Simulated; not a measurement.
# ScAl2 with Si on a Al site: unfolded bands, part 3 of 3

Wanted: the spectral function A(k,E) of ScAl2 with Si on a Al site along the parent's path.

DFT, PBEsol, plane-wave PAW, default files, scalar-relativistic.

So far. Step 2 (The host crystal): The run ends at a pressure of -1.03 GPa.

## (4) Unfolding onto the small cell (continued)

The intensity has structure finer than the step of the table below, so its rows give means over 2 eV, whole bins alone (the curve runs from -29.8 to 1.43 eV). Peaks (eV: height): Sc L-alpha -0.4: 99.7; Al K-beta -1.9: 99.9; Al L2,3 -8.4: 95.6, -4.0: 99.7, -0.8: 55.3; Si K-beta -2.8: 99.8; Si L2,3 -9.7: 99.1, -4.8: 24.8.

Shapes are the site's partial DOS without matrix elements, which overweights lines from ligand s bands. Table of intensity by emission energy less the core level's binding energy, zero at the Fermi level; means over each step; values in % of the unpolarised maximum:

```
emission energy less the core level's binding energy (eV)  Sc L-alpha  Al K-beta  Al L2,3  Si K-beta  Si L2,3
                                                      -28       0.242       2.02    0.626       1.03   0.0939
                                                      -26      0.0570      0.507    0.121      0.307   0.0359
                                                      -24      0.0275      0.204   0.0660      0.167   0.0355
                                                      -22      0.0274      0.185   0.0723      0.172   0.0456
                                                      -20      0.0320      0.212   0.0926      0.207   0.0633
                                                      -18      0.0401      0.270    0.130      0.270   0.0952
                                                      -16      0.0534      0.377    0.201      0.376    0.161
                                                      -14      0.0769      0.590    0.367      0.577    0.341
                                                      -12       0.130       1.21     1.01       1.06     1.34
                                                      -10       0.571       7.11     20.8       4.29     44.4
                                                       -8        2.88       25.2     73.6       22.2     18.0
                                                       -6        4.24       35.0     43.7       37.1     13.2
                                                       -4        14.4       63.6     76.2       75.6     15.7
                                                       -2        41.6       92.7     36.7       78.2     7.63
                                                        0        53.3       41.7     20.8       25.9     5.12
```

Sums over each group's atoms; left-over states aren't shared out by site. Site centres, by row:

```
group  element  shell  occupied states  centre of occupied part (eV)  centre up to the window's top (eV)
  Sc1       Sc     4s            2.693                        -4.734                              -2.499
  Sc1       Sc     3p            35.59                        -27.87                              -27.87
  Sc1       Sc     3d            11.94                        -1.767                              0.2106
  Sc2       Sc     4s           0.8917                        -4.664                              -2.475
  Sc2       Sc     3p            11.87                        -27.86                              -27.86
  Sc2       Sc     3d            3.959                        -1.716                              0.2199
  Al9       Al     3s            5.107                        -5.468                              -4.461
  Al9       Al     3p            14.21                        -3.829                              -3.118
 Al11       Al     3s            5.032                        -5.419                              -4.511
 Al11       Al     3p            14.37                        -3.683                              -3.013
 Al21       Al     3s            2.522                        -5.403                              -4.594
 Al21       Al     3p            7.214                        -3.643                                  -3
 Si22       Si     3s             1.23                        -7.234                              -5.245
 Si22       Si     3p            2.964                         -3.84                              -3.221
```

Window up to 2.4 eV. Shell moments, by row:

```
element  shell  occupied states an atom  centre of occupied part (eV)  rms width of occupied part (eV)  centre up to the window's top (eV)  rms width up to the window's top (eV)
     Al     3s                    0.844                        -5.436                            2.964                              -4.507                                  3.642
     Al     3p                    2.386                        -3.733                            3.496                              -3.052                                  3.694
     Sc     4s                   0.4481                        -4.717                            3.789                              -2.493                                  4.193
     Sc     3p                    5.932                        -27.87                           0.0964                              -27.87                                 0.0964
     Sc    4p*                   0.1828                        -2.455                             2.38                              0.3772                                  2.261
     Sc     3d                    1.987                        -1.754                             2.24                              0.2129                                  2.102
     Si     3s                     1.23                        -7.234                            3.012                              -5.245                                  4.586
     Si     3p                    2.964                         -3.84                            2.824                              -3.221                                  3.146
```

Shapes are the site's partial DOS without matrix elements, which overweights lines from ligand s bands. Emission peaks, by row:

```
      line  energy (eV)  height (%)
Sc L-alpha        -0.35         100
 Al K-beta           -7       35.23
 Al K-beta           -4       64.04
 Al K-beta        -1.85         100
   Al L2,3         -9.7       32.85
   Al L2,3         -8.4        95.7
   Al L2,3        -7.05       70.58
   Al L2,3        -3.95         100
   Al L2,3        -1.65       39.97
   Al L2,3         -0.8       55.58
 Si K-beta        -6.95          31
 Si K-beta        -4.65       74.55
 Si K-beta        -2.75         100
   Si L2,3         -9.7         100
   Si L2,3         -7.2       17.51
   Si L2,3         -4.8       24.79
   Si L2,3           -3       10.57
   Si L2,3        -0.85       14.27
```

The spectra weight each projected shell by its atomic cross section (Dirac–Hartree–Slater) and angular factor, for linear light with the analyser at 30° from the polarisation. Broadening, on top of any smearing of the DOS itself: a Gaussian of 0.15 eV and a Lorentzian of 0.1 eV plus 0.03 times the binding energy (full widths), Fermi edge at 20 K. Curves are cut 10 eV under the photon energy, above any shell that the free atom's threshold puts out of reach, or at the lower edge of the window: 11.2 eV at 21.2 eV, 26.8 eV at 40.8 eV, 29.8 eV at 100 eV, 29.8 eV at 1486.7 eV and 29.8 eV at 9251.7 eV. A star in tables and legends marks shells that hold the states left over by the projection (0.8 % of the filled ones), a stand-in for orbitals that the files don't project on. Dipole terms alone, which is rough above 3 keV; no background, satellites or final-state effects.

Share of each shell in the spectrum's area (%), by photon energy:

```
shell  21.2 eV  40.8 eV  100 eV  1486.7 eV  9251.7 eV
Al 3s      6.6      8.2     5.0        7.2       21.4
Al 3p      3.2     11.1     9.4        1.6        0.6
Sc 4s      1.0      0.9     0.6        1.2        5.9
Sc 3p      0.0      0.0    52.2       87.5       68.3
Sc 3d     87.5     77.7    30.6        0.9        0.1
Si 3s      0.5      1.0     0.7        1.1        3.5
```

Cross sections used, in Mb an electron:

```
shell  21.2 eV  40.8 eV  100 eV  1486.7 eV  9251.7 eV
Al 3s     0.15     0.15   0.053     3.5e-4     2.9e-6
Al 3p    0.070     0.10   0.040     4.0e-5     5.9e-8
Sc 4s    0.085    0.060   0.021     2.0e-4     2.8e-6
Sc 3p        -        -    0.22     0.0015     4.4e-6
Sc 3d      3.1      1.8    0.33     5.7e-5     2.4e-8
Si 3s     0.13     0.19   0.076     5.3e-4     4.8e-6
```

States with weight above 0.08 nearest the zero at Γ of the zone, within the window kept, -8.9 to 2.7 eV (levels that the program groups as degenerate share a row):

```
E (eV)  weight, total
 -4.22           0.89
 -3.62           0.10
 -2.73           0.91
 -2.63           1.92
 -2.57           0.99
 -2.45           2.00
 -1.77           1.98
  0.26           0.99
  1.89           0.95
  2.08           1.99
```

States with weight above 0.08 nearest the zero at X of the zone, within the window kept, -8.9 to 2.7 eV (levels that the program groups as degenerate share a row):

```
E (eV)  weight, total
  0.07           0.66
  0.24           0.33
  0.24           0.67
  0.26           0.33
  0.41           0.33
  0.63           0.33
  0.64           0.67
  0.65           0.67
  0.66           0.33
  0.74           0.33
```

States with weight above 0.08 nearest the zero at U of the zone, within the window kept, -8.9 to 2.7 eV (levels that the program groups as degenerate share a row):

```
E (eV)  weight, total
 -0.84           0.90
 -0.78           0.24
 -0.71           0.66
 -0.36           0.12
 -0.15           0.14
 -0.09           0.85
  0.66           0.98
  0.79           0.96
  1.14           0.97
  1.38           0.98
```

States with weight above 0.08 nearest the zero at K of the zone, within the window kept, -8.9 to 2.7 eV (levels that the program groups as degenerate share a row):

```
E (eV)  weight, total
 -0.84           0.90
 -0.78           0.24
 -0.71           0.66
 -0.36           0.12
 -0.15           0.14
 -0.09           0.85
  0.66           0.98
  0.79           0.96
  1.14           0.97
  1.38           0.98
```

The largest force component on a free atom is 0.003 eV/Å, so the atoms are at rest for these settings too. At the Fermi level the DOS is 15.52 states/eV a cell, and on the broadened curves Sc 3d holds 62 % of the total there.

## (5) What came out

```yaml
least_gap_of_the_main_run_on_its_meshes_and_path: under 0.05 eV or none
weight_of_the_stored_levels_near_the_edges_6_ev_each_way_at_most_held_by_levels_of_under_half_a_state: 22 %, in 17.2 levels a point
strongest_listed_peak_within_13_ev_of_the_zero_at_1486p7_ev: 0.8 eV binding, led by Al 3s
strongest_listed_peak_within_13_ev_of_the_zero_at_21p2_ev: 0.2 eV binding, mostly Sc 3d
sc_3d_centre_of_the_filled_part: -1.75 eV (2.0 states an atom)
```

In words: In ScAl2 with Si on a Al site, 63 % of the unfolded weight of the stored levels near the edges (6 eV each way at most) lies in levels of weight 0.8 or more, which follow one band of the small cell, and 22 % in levels under 0.5 (counting the strongest levels, 40 or so a point); close or degenerate levels can share a band's weight without a visible splitting, and the cell has no clear gap on its mesh. At 21.2 eV the valence spectrum has its highest listed peaks within 10.8 eV at 0.2 eV (Sc 3d), 0.8 eV (Sc 3d) and 1.6 eV (Sc 3d). At 1486.7 eV the valence spectrum has its highest listed peaks within 13 eV at 0.8 eV (mixed, Al 3s leading), 1.6 eV (mixed, Al 3s leading), 3.8 eV (Al 3s), 5.0 eV (Al 3s) and 8.4 eV (Al 3s), and the deeper Sc 3p line at 27.9 eV is higher still (without the spin–orbit splitting that a measurement shows). The shell named is the one with most of the intensity, cross sections included, not always the one with most states there. In the main run, from 1486.7 eV towards hard X-rays the Al 3s share grows by 14 points, as its cross section falls more slowly with photon energy than those of the shells it gains on. The structure comes from a computed Materials Project entry, not from a measurement. Point labels of the unfolded spectra are those of the small cell's ideal zone; band tables of other cells use their own zones, and a strained cell shifts the points a little. One cell of 24 atoms and one direction of each star were sampled; over many such cells the split levels would merge into broadened bands.

Run times and hardware (PBEsol, cutoff 420 eV), all on 2 threads of Arm Neoverse N1, shared host:

| run | formula | atoms | k-mesh | wall time |
| --- | --- | --- | --- | --- |
| SCF | ScAl2 | 6 | 6×6×6 | 2 s |
| relaxation of atoms | Sc8Al15Si | 24 | 4×4×4 | 86 s |
| SCF, states at listed k-points and DOS | Sc8Al15Si | 24 | 4×4×4 | 2.6 min |

[Logs are printed without paths, hosts, clocks, repeated set-up lines and the standing remarks that a program may print on its own settings, such as how far it seeks lower states.]

[Hosts, paths, dates, database ids (printed as entryN), source tags and the programs' standing remarks are cut or masked in the printed files.]

[Maps of the electrostatic potential energy from the program leave out the sawtooth potential of an applied field or a dipole correction, so their vacuum need not be flat; work functions include it.]
